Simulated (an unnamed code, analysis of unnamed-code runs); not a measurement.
# Br_O in Al2O3 (R-3c), charge +1

Wanted: the geometry of Br_O at charge +1 in Al2O3 (R-3c), and the states that it brings. We take a cell of 80 host atoms with 1 O taken out and 1 Br put in.

Main program and level: unnamed code; plane-wave PAW DFT, PBE; relaxation and single points of a defect supercell at fixed charge in a uniform background.

## (1) Starting point

The cell holds 80 atoms: 32 Al, 47 O and 1 Br. Its edges and angles: a = 10.361 Å, b = 10.361 Å, c = 10.361 Å, α = 55.3°, β = 55.3°, γ = 55.3°. It derives from Al2O3 (space group R-3c). Nearest the centre at fractional (0.625, 0.278, 0.472): Br49 at 0.00 Å, Al2 at 1.87 Å, Al41 at 1.87 Å, Al53 at 1.99 Å, Al54 at 1.99 Å, O16 at 2.55 Å, O80 at 2.55 Å, O18 at 2.65 Å. The cell carries charge +1.

Screening for the image-charge correction: ε∞ = (3.29, 3.29, 3.26), ε0 = (9.66, 9.66, 11.75), from a response run on this crystal (DFPT, PBEsol) at that run's own cell.

The cell's shortest repeat is 9.6 Å.

## (2) Geometry, PBE

Random displacements of about 0.05 Å break the site symmetry at the start, so that the relaxation can reach a distorted minimum if there is one. Forces are taken at the zone centre alone. The cell holds 1 electron fewer than the neutral one, with a uniform background that keeps it neutral on the whole.

qp1.relax_smeared/input.yaml reads:

```yaml
crystal:
  lattice:
    - [4.80788353, 2.77583285, 8.7484142]
    - [-4.80788353, 2.77583285, 8.7484142]
    - [0.0, -5.5516657, 8.7484142]
  atoms:
    - { symbol: Al, position: [0.32394385, 0.32394385, 0.32394385] }
    - { symbol: Al, position: [0.42605615, 0.42605615, 0.42605615] }
    - { symbol: Al, position: [0.07394385, 0.07394385, 0.07394385] }
    - { symbol: Al, position: [0.17605615, 0.17605615, 0.17605615] }
    - { symbol: O, position: [0.22192543, 0.02807457, 0.375] }
    - { symbol: O, position: [0.47192543, 0.125, 0.27807457] }
    - { symbol: O, position: [0.02807457, 0.375, 0.22192543] }
    - { symbol: O, position: [0.375, 0.22192543, 0.02807457] }
    - { symbol: O, position: [0.125, 0.27807457, 0.47192543] }
    - { symbol: O, position: [0.27807457, 0.47192543, 0.125] }
    - { symbol: Al, position: [0.32394385, 0.32394385, 0.82394385] }
    - { symbol: Al, position: [0.42605615, 0.42605615, 0.92605615] }
    - { symbol: Al, position: [0.07394385, 0.07394385, 0.57394385] }
    - { symbol: Al, position: [0.17605615, 0.17605615, 0.67605615] }
    - { symbol: O, position: [0.22192543, 0.02807457, 0.875] }
    - { symbol: O, position: [0.47192543, 0.125, 0.77807457] }
    - { symbol: O, position: [0.02807457, 0.375, 0.72192543] }
    - { symbol: O, position: [0.375, 0.22192543, 0.52807457] }
    - { symbol: O, position: [0.125, 0.27807457, 0.97192543] }
    - { symbol: O, position: [0.27807457, 0.47192543, 0.625] }
    - { symbol: Al, position: [0.32394385, 0.82394385, 0.32394385] }
    - { symbol: Al, position: [0.42605615, 0.92605615, 0.42605615] }
    - { symbol: Al, position: [0.07394385, 0.57394385, 0.07394385] }
    - { symbol: Al, position: [0.17605615, 0.67605615, 0.17605615] }
    - { symbol: O, position: [0.22192543, 0.52807457, 0.375] }
    - { symbol: O, position: [0.47192543, 0.625, 0.27807457] }
    - { symbol: O, position: [0.02807457, 0.875, 0.22192543] }
    - { symbol: O, position: [0.375, 0.72192543, 0.02807457] }
    - { symbol: O, position: [0.125, 0.77807457, 0.47192543] }
    - { symbol: O, position: [0.27807457, 0.97192543, 0.125] }
    - { symbol: Al, position: [0.32394385, 0.82394385, 0.82394385] }
    - { symbol: Al, position: [0.42605615, 0.92605615, 0.92605615] }
    - { symbol: Al, position: [0.07394385, 0.57394385, 0.57394385] }
    - { symbol: Al, position: [0.17605615, 0.67605615, 0.67605615] }
    - { symbol: O, position: [0.22192543, 0.52807457, 0.875] }
    - { symbol: O, position: [0.47192543, 0.625, 0.77807457] }
    - { symbol: O, position: [0.02807457, 0.875, 0.72192543] }
    - { symbol: O, position: [0.375, 0.72192543, 0.52807457] }
    - { symbol: O, position: [0.125, 0.77807457, 0.97192543] }
    - { symbol: O, position: [0.27807457, 0.97192543, 0.625] }
    - { symbol: Al, position: [0.82394385, 0.32394385, 0.32394385] }
    - { symbol: Al, position: [0.92605615, 0.42605615, 0.42605615] }
    - { symbol: Al, position: [0.57394385, 0.07394385, 0.07394385] }
    - { symbol: Al, position: [0.67605615, 0.17605615, 0.17605615] }
    - { symbol: O, position: [0.72192543, 0.02807457, 0.375] }
    - { symbol: O, position: [0.97192543, 0.125, 0.27807457] }
    - { symbol: O, position: [0.52807457, 0.375, 0.22192543] }
    - { symbol: O, position: [0.875, 0.22192543, 0.02807457] }
    - { symbol: Br, position: [0.625, 0.27807457, 0.47192543] }
    - { symbol: O, position: [0.77807457, 0.47192543, 0.125] }
    - { symbol: Al, position: [0.82394385, 0.32394385, 0.82394385] }
    - { symbol: Al, position: [0.92605615, 0.42605615, 0.92605615] }
    - { symbol: Al, position: [0.57394385, 0.07394385, 0.57394385] }
    - { symbol: Al, position: [0.67605615, 0.17605615, 0.67605615] }
    - { symbol: O, position: [0.72192543, 0.02807457, 0.875] }
    - { symbol: O, position: [0.97192543, 0.125, 0.77807457] }
    - { symbol: O, position: [0.52807457, 0.375, 0.72192543] }
    - { symbol: O, position: [0.875, 0.22192543, 0.52807457] }
    - { symbol: O, position: [0.625, 0.27807457, 0.97192543] }
    - { symbol: O, position: [0.77807457, 0.47192543, 0.625] }
    - { symbol: Al, position: [0.82394385, 0.82394385, 0.32394385] }
    - { symbol: Al, position: [0.92605615, 0.92605615, 0.42605615] }
    - { symbol: Al, position: [0.57394385, 0.57394385, 0.07394385] }
    - { symbol: Al, position: [0.67605615, 0.67605615, 0.17605615] }
    - { symbol: O, position: [0.72192543, 0.52807457, 0.375] }
    - { symbol: O, position: [0.97192543, 0.625, 0.27807457] }
    - { symbol: O, position: [0.52807457, 0.875, 0.22192543] }
    - { symbol: O, position: [0.875, 0.72192543, 0.02807457] }
    - { symbol: O, position: [0.625, 0.77807457, 0.47192543] }
    - { symbol: O, position: [0.77807457, 0.97192543, 0.125] }
    - { symbol: Al, position: [0.82394385, 0.82394385, 0.82394385] }
    - { symbol: Al, position: [0.92605615, 0.92605615, 0.92605615] }
    - { symbol: Al, position: [0.57394385, 0.57394385, 0.57394385] }
    - { symbol: Al, position: [0.67605615, 0.67605615, 0.67605615] }
    - { symbol: O, position: [0.72192543, 0.52807457, 0.875] }
    - { symbol: O, position: [0.97192543, 0.625, 0.77807457] }
    - { symbol: O, position: [0.52807457, 0.875, 0.72192543] }
    - { symbol: O, position: [0.875, 0.72192543, 0.52807457] }
    - { symbol: O, position: [0.625, 0.77807457, 0.97192543] }
    - { symbol: O, position: [0.77807457, 0.97192543, 0.625] }
  host:
    repeats: [2, 2, 2]
    atoms:
      - { symbol: Al, position: [0.64788771, 0.64788771, 0.64788771] }
      - { symbol: Al, position: [0.85211229, 0.85211229, 0.85211229] }
      # ... 8 more atoms of the perfect host
total_charge: 1
basis:
  ecutwfc: 420
  xc_grid: 2
hamiltonian:
  xc: pbe
  pseudopotentials: { kind: paw, paw: { folder: soft_1 } }
kpoints:
  mp_grid: { grid: [1, 1, 1] }
scf:
  occupations: { method: fermi_dirac, width: 0.01 }
  max_iter: 100
output:
  forces: true
  charged_corrections:
    epsilon: [3.29, 3.29, 3.26]
    static_epsilon: [9.66, 9.66, 11.75]
    defect_position: [0.625, 0.278075, 0.471925]
relax:
  f_tol: 0.01
  max_steps: 80
  random_displacement: { amplitude: 0.05, seed: 6537 }
checkpoint:
  write: "../qp1.relax_smeared.run"
  compress: false
  write_wavefunctions: true
  write_every: 100000
```

Started as:

```
$ dft run input.yaml --threads 4 --pin off --max-ram 7536MiB --backend cpu --events-out ev --progress --plain --runs-dir out
```

Numbers of over 12 decimals in the logs are rounded to 6 here.

The program printed:

```text
[... repeated set-up lines and file paths are left out, and long positions are rounded to six places ...]
Engine: dft, aarch64-unknown-linux-gnu
Pseudopotentials: kind: paw
Pseudopotential: Al, paw, valence charge 3, recommended cutoff 420 eV (normal), soft_1/Al.paw
Pseudopotential: O, paw, valence charge 6, recommended cutoff 420 eV (normal), soft_1/O.paw
Pseudopotential: Br, paw, valence charge 7, recommended cutoff 420 eV (normal), soft_1/Br.paw
Functional definition: PBE
  parameter kappa = 0.804
  parameter beta = 0.066725
  exchange = pbe_x(kappa = kappa, mu = beta*pi^2/3)
  correlation = pbe_c(beta = beta)
Crystal: 80 atoms, lattice volume = 700.532 Å³
Basis set: ecut = 420 eV, 13721 PW (Γ), exchange–correlation on 144×144×144 points (8 copies of the dense FFT grid, shifted against one another)
Bands: 272, of which v1, the nominal top of the filled ones, is band 192 counted from 1 (191 counted from 0)
Symmetry: 1 space group operations
k-points: 1
Non-local potential: Al, projectors of the file, l = 0: 2, l = 1: 2, l = 2: 1
Non-local potential: O, projectors of the file, l = 0: 2, l = 1: 2, l = 2: 1
Non-local potential: Br, projectors of the file, l = 0: 2, l = 1: 2, l = 2: 2
PAW form: soft (Blöchl's): semilocal exchange-correlation on the pseudo side does not see the compensation charge
PAW one-centre angular grid: Al, 110 points (default); XC on 64 Gauss nodes
PAW one-centre angular grid: O, 110 points (default); XC on 64 Gauss nodes
PAW one-centre angular grid: Br, 110 points (default); XC on 64 Gauss nodes
Initial density: superposition of atomic densities (chi_scale 0.1, normalization cell, long waves kept (reshape's long-wave potential 0.11 eV rms))
Initial wavefunctions: pseudopotential atomic-orbital guess
Functional: x = pbe(κ = 0.804, μ = 0.219515), c = pbe(β = 0.066725)
SCF iter   1: F=—  HF=-46798.665462 eV  |F-HF|=—  |Δ(HF+E_count)|=         —  Δρ=1.33e-1  dr2=1.17e2  ethr=3.10e-3  ⟨swp⟩=6.0  Hψ=1178  notcnv=0  defer=53
preconditioner: auto → Resta (q_TF=auto, 2.468 Å⁻¹)  ε∞=3.3  [insulator: Δε(μ)=6.836 eV  Ē_g=18.060 eV  σ=0.010 eV  W_gap=1.00  n_scr=174 (ndim 8)  ℏωp=27.5 eV  f_vac=0.000  D(μ)=0.00/eV (n_scr^D=0)  ε∞_Penn≈3.3]
SCF iter   2: F=—  HF=-46768.158672 eV  |F-HF|=—  |Δ(HF+E_count)|=    3.05e1  Δρ=4.38e-2  dr2=6.54e0  ethr=3.10e-3  ⟨swp⟩=3.0  Hψ=514  notcnv=0  defer=75
SCF iter   3: F=—  HF=-46767.271411 eV  |F-HF|=—  |Δ(HF+E_count)|=   8.87e-1  Δρ=2.24e-2  dr2=2.03e0  ethr=1.70e-3  ⟨swp⟩=2.0  Hψ=317  notcnv=0  defer=75
SCF iter   4: F=—  HF=-46767.212880 eV  |F-HF|=—  |Δ(HF+E_count)|=   5.85e-2  Δρ=2.23e-3  dr2=2.12e-2  ethr=5.29e-4  ⟨swp⟩=3.0  Hψ=394  notcnv=0  defer=75
SCF iter   5: F=—  HF=-46767.221225 eV  |F-HF|=—  |Δ(HF+E_count)|=   8.34e-3  Δρ=1.13e-3  dr2=5.89e-3  ethr=5.52e-6  ⟨swp⟩=2.0  Hψ=506  notcnv=0  defer=75
SCF iter   6: F=—  HF=-46767.222894 eV  |F-HF|=—  |Δ(HF+E_count)|=   1.67e-3  Δρ=4.10e-4  dr2=8.68e-4  ethr=1.53e-6  ⟨swp⟩=2.0  Hψ=320  notcnv=0  defer=75
SCF iter   7: F=—  HF=-46767.223978 eV  |F-HF|=—  |Δ(HF+E_count)|=   1.08e-3  Δρ=1.57e-4  dr2=1.27e-4  ethr=2.26e-7  ⟨swp⟩=2.0  Hψ=365  notcnv=0  defer=75
SCF iter   8: F=—  HF=-46767.224005 eV  |F-HF|=—  |Δ(HF+E_count)|=   2.65e-5  Δρ=2.79e-5  dr2=4.73e-6  ethr=3.32e-8  ⟨swp⟩=2.0  Hψ=373  notcnv=0  defer=75
SCF iter   9: F=-46767.224008 eV  HF=-46767.224008 eV  |F-HF|=9.21e-8  |Δ(HF+E_count)|=   2.82e-6  Δρ=6.12e-6  dr2=2.47e-7  ethr=6.51e-10  ⟨swp⟩=4.0  Hψ=849  notcnv=0
SCF 1 converged in 9 iterations: F = -46767.224008 eV  dr2 = 2.47e-7
  greatest PAW one-centre occupation: 0.961 electrons in one spin orbital (limit 2), on the Br atom at site 48 (counted from 0), in its partial waves of l = 0
relax step   1: F+E_penalty+E_count = -46767.22400778 eV  Δ(F+E_penalty+E_count) = +0.000e0 eV  max|allowed force component| = 1.517e1 eV/Å  Δτ_max = 0.0000 Å  (9 SCF iters, dr2 threshold 2.50e-6 eV, accepted)
[... the SCF cycles and remarks between the steps are left out from here to the last step ...]
relax step   2: F+E_penalty+E_count = -46774.08071824 eV  Δ(F+E_penalty+E_count) = -6.857e0 eV  max|allowed force component| = 5.326e0 eV/Å  Δτ_max = 0.1948 Å  (6 SCF iters, dr2 threshold 1.00e-4 eV, accepted)
relax step   3: F+E_penalty+E_count = -46776.93236864 eV  Δ(F+E_penalty+E_count) = -2.852e0 eV  max|allowed force component| = 1.336e0 eV/Å  Δτ_max = 0.2000 Å  (6 SCF iters, dr2 threshold 1.00e-4 eV, accepted)
relax step   4: F+E_penalty+E_count = -46777.09465939 eV  Δ(F+E_penalty+E_count) = -1.623e-1 eV  max|allowed force component| = 5.744e-1 eV/Å  Δτ_max = 0.0682 Å  (5 SCF iters, dr2 threshold 1.00e-4 eV, accepted)
relax step   5: F+E_penalty+E_count = -46777.13643688 eV  Δ(F+E_penalty+E_count) = -4.178e-2 eV  max|allowed force component| = 3.411e-2 eV/Å  Δτ_max = 0.0316 Å  (5 SCF iters, dr2 threshold 2.08e-5 eV, accepted)
SCF iter   1: F=—  HF=-46777.136517 eV  |F-HF|=—  |Δ(HF+E_count)|=         —  Δρ=1.76e-4  dr2=3.12e-4  ethr=7.50e-7  ⟨swp⟩=4.0  Hψ=638  notcnv=0  defer=75
SCF iter   2: F=—  HF=-46777.136429 eV  |F-HF|=—  |Δ(HF+E_count)|=   8.83e-5  Δρ=8.89e-5  dr2=8.00e-5  ethr=8.11e-8  ⟨swp⟩=1.0  Hψ=313  notcnv=0  defer=75
SCF iter   3: F=—  HF=-46777.136947 eV  |F-HF|=—  |Δ(HF+E_count)|=   5.18e-4  Δρ=2.62e-5  dr2=4.01e-6  ethr=2.08e-8  ⟨swp⟩=2.0  Hψ=341  notcnv=0  defer=75
SCF iter   4: F=—  HF=-46777.136946 eV  |F-HF|=—  |Δ(HF+E_count)|=   7.31e-7  Δρ=1.05e-5  dr2=6.15e-7  ethr=1.05e-9  ⟨swp⟩=2.0  Hψ=386  notcnv=0  defer=75
SCF iter   5: F=-46777.136946 eV  HF=-46777.136946 eV  |F-HF|=5.46e-9  |Δ(HF+E_count)|=   8.84e-8  Δρ=2.14e-6  dr2=2.90e-8  ethr=2.60e-11  ⟨swp⟩=4.0  Hψ=802  notcnv=0
SCF 6 converged in 5 iterations: F = -46777.136946 eV  dr2 = 2.90e-8
relax step   6: F+E_penalty+E_count = -46777.13694578 eV  Δ(F+E_penalty+E_count) = -5.089e-4 eV  max|allowed force component| = 2.182e-3 eV/Å  Δτ_max = 0.0018 Å  (5 SCF iters, accepted)
NSCF: frozen V_eff on 1 k-points
the band table was solved once a step of the walk had ended and its energy, with any forces and stress, was formed, with the checks that follow a solve (1303 applications of the Hamiltonian). They found nothing against the state; [...]
SCF converged after 5 iterations
Free energy (F): -46777.136946 eV
Harris-Foulkes:  -46777.136946 eV  (|F-HF|=5.46e-9)
Internal energy: -46777.136946 eV  (E = F + TS)
E sigma→0 (E₀):  -46777.136946 eV
Fermi energy:    10.676999 eV
--- Per-component energies (eV) ---
  E_band       = 501.563613
  E_kinetic    = 9068.042419
  E_local      = -15660.196877  (includes V_loc(G=0)·N_el)
  E_nonlocal   = 2805.152408
  E_hartree    = 5963.782761
  E_xc         = -4851.748011
  E_vxc        = -5451.253140  (∫ρ·V_xc dr)
  E_paw        = -25009.812618  (= ΣΔE_a)
  E_vpaw       = -2187.785716  (= ΣTr[D̂ρ^β])
  E_aug_tail   = 0.037177  (compensation charges beyond the density's cutoff)
  E_ewald      = -19092.394204
  E_smearing   = -0.000000  (= −TS)
  E_closure    = 0.000000  (closes the sum)
  E_deformation_potential = 18.393378  (in the stress; not in F)
  Σ components = -46777.136946   (vs F -46777.136946, Δ=0.00e0)
--- Forces (eV/Å), atoms counted from 1 ---
  atom   1  Al    -0.00001397     0.00015200     0.00080955
  atom   2  Al    -0.00072392     0.00147653     0.00218214
  [... 13 atoms left out ...]
  atom  16  O     -0.00073837    -0.00140334    -0.00106720
  [... 1 atom left out ...]
  atom  18  O     -0.00044679    -0.00151459    -0.00191834
  [... 22 atoms left out ...]
  atom  41  Al    -0.00066189     0.00057439    -0.00159445
  [... 7 atoms left out ...]
  atom  49  Br     0.00078274    -0.00178129     0.00017617
  [... 3 atoms left out ...]
  atom  53  Al     0.00189778     0.00016064     0.00077122
  atom  54  Al    -0.00060686    -0.00093695     0.00025745
  [... 3 atoms left out ...]
  atom  58  O      0.00127623     0.00042297     0.00123020
  [... 6 atoms left out ...]
  atom  65  O      0.00086597    -0.00118999     0.00056991
  [... 14 atoms left out ...]
  atom  80  O      0.00138671     0.00033565     0.00014702
  max |Σ_I F_I| component: 7.16e-6 eV/Å
--- Charged-cell corrections in eV (Makov–Payne, q = +1.000 e, ε = [9.660, 9.660, 11.750]) ---
  F (periodic)     = -46777.136946  (uncorrected; the corrections below are reported, never added to it)
  E_corr1          = +0.227064  (monopole, q²α_M/2ε̄L, of the cell on which ε is isotropic)
  F Makov-Payne    = -46776.909882  (F + E_corr1; no measured alignment; for a localised charge, not one spread in a band: unchecked)
  no potential alignment in this run, which stands beside a crystal: run the host's input off dft write-host-input, and read the two finished runs by dft place-levels (neither reads a slab, a wire or a sheet, whose cell leaves a vacuum)
--- Band table (eV) ---
  k-point 0: bands = ["-11.4618", "-10.5957", "-10.5337", "-10.4828", [... 264 left out ...] "20.3976", "20.4348", "20.4697", "20.4919"]
--- Relaxed structure (6 steps of the walk, 6 accepted, 0 SCFs on fresh bases) ---
  F+E_penalty+E_count = -46777.13694578 eV   max|allowed force component| = 2.182e-3 eV/Å
  atoms:
    - { symbol: Al, position: [0.320845, 0.320119, 0.320880] }
    - { symbol: Al, position: [0.381385, 0.460604, 0.414776] }
    [... 13 atoms left out ...]
    - { symbol: O, position: [0.470787, 0.121662, 0.779284] }
    [... 1 atom left out ...]
    - { symbol: O, position: [0.367174, 0.223517, 0.527771] }
    [... 22 atoms left out ...]
    - { symbol: Al, position: [0.867131, 0.335556, 0.289705] }
    [... 7 atoms left out ...]
    - { symbol: Br, position: [0.624262, 0.296931, 0.453388] }
    [... 3 atoms left out ...]
    - { symbol: Al, position: [0.560539, 0.057899, 0.584913] }
    - { symbol: Al, position: [0.687958, 0.165407, 0.692432] }
    [... 3 atoms left out ...]
    - { symbol: O, position: [0.881334, 0.222555, 0.526824] }
    [... 6 atoms left out ...]
    - { symbol: O, position: [0.731847, 0.531501, 0.367596] }
    [... 14 atoms left out ...]
    - { symbol: O, position: [0.777735, 0.971041, 0.628671] }
```

It took 28 s on 4 threads of Arm Neoverse V1, shared host; peak memory 0.97 GiB.

The steps of the relaxation:

| step | energy less that of the first step (eV) | largest force component (eV/Å) |
| --- | --- | --- |
| 1 | 0.0000 | 15.1655 |
| 2 | -6.8567 | 5.3258 |
| 3 | -9.7084 | 1.3361 |
| 4 | -9.8707 | 0.5744 |
| 5 | -9.9124 | 0.0341 |
| 6 | -9.9129 | 0.0022 |

The atoms that moved most (Å, from the sites as typed, ahead of the random displacement, the mean shift of all atoms taken out):

| atom | dx | dy | dz | length |
| --- | --- | --- | --- | --- |
| Al41 | 0.159 | 0.340 | 0.184 | 0.418 |
| Al2 | -0.374 | 0.033 | -0.184 | 0.418 |
| Al53 | 0.020 | -0.144 | -0.158 | 0.215 |
| Al54 | 0.115 | -0.089 | 0.158 | 0.215 |
| O25 | -0.144 | -0.056 | -0.086 | 0.177 |
| O7 | 0.120 | 0.096 | 0.086 | 0.176 |
| Br49 | -0.087 | 0.151 | 0.000 | 0.175 |
| Al4 | 0.113 | 0.053 | 0.014 | 0.125 |

The largest force component ends at 0.0022 eV/Å, within the tolerance of 0.01 eV/Å. The energy fell by 9.91 eV, counted from the randomly displaced start.

Neighbours of Br49 at the end:

| atom | distance (Å) |
| --- | --- |
| Al41 | 2.210 |
| Al2 | 2.210 |
| Al54 | 2.328 |
| Al53 | 2.328 |
| O16 | 2.724 |
| O80 | 2.724 |
| O47 | 2.727 |
| O65 | 2.727 |
| O18 | 2.751 |
| O58 | 2.751 |

[end of part 1 of 2]

[Logs are printed without paths, hosts, clocks, repeated set-up lines and the standing remarks that a program may print on its own settings, such as how far it seeks lower states.]

[Hosts, paths, dates, database ids (printed as entryN), source tags and the programs' standing remarks are cut or masked in the printed files.]

[A defect's name tells the site on which it was built; relaxed atoms can leave that site.]

[For some hosts the program warned that the k-mesh of the response run may be too coarse for force constants and the static dielectric constant; such warnings are not shown here.]
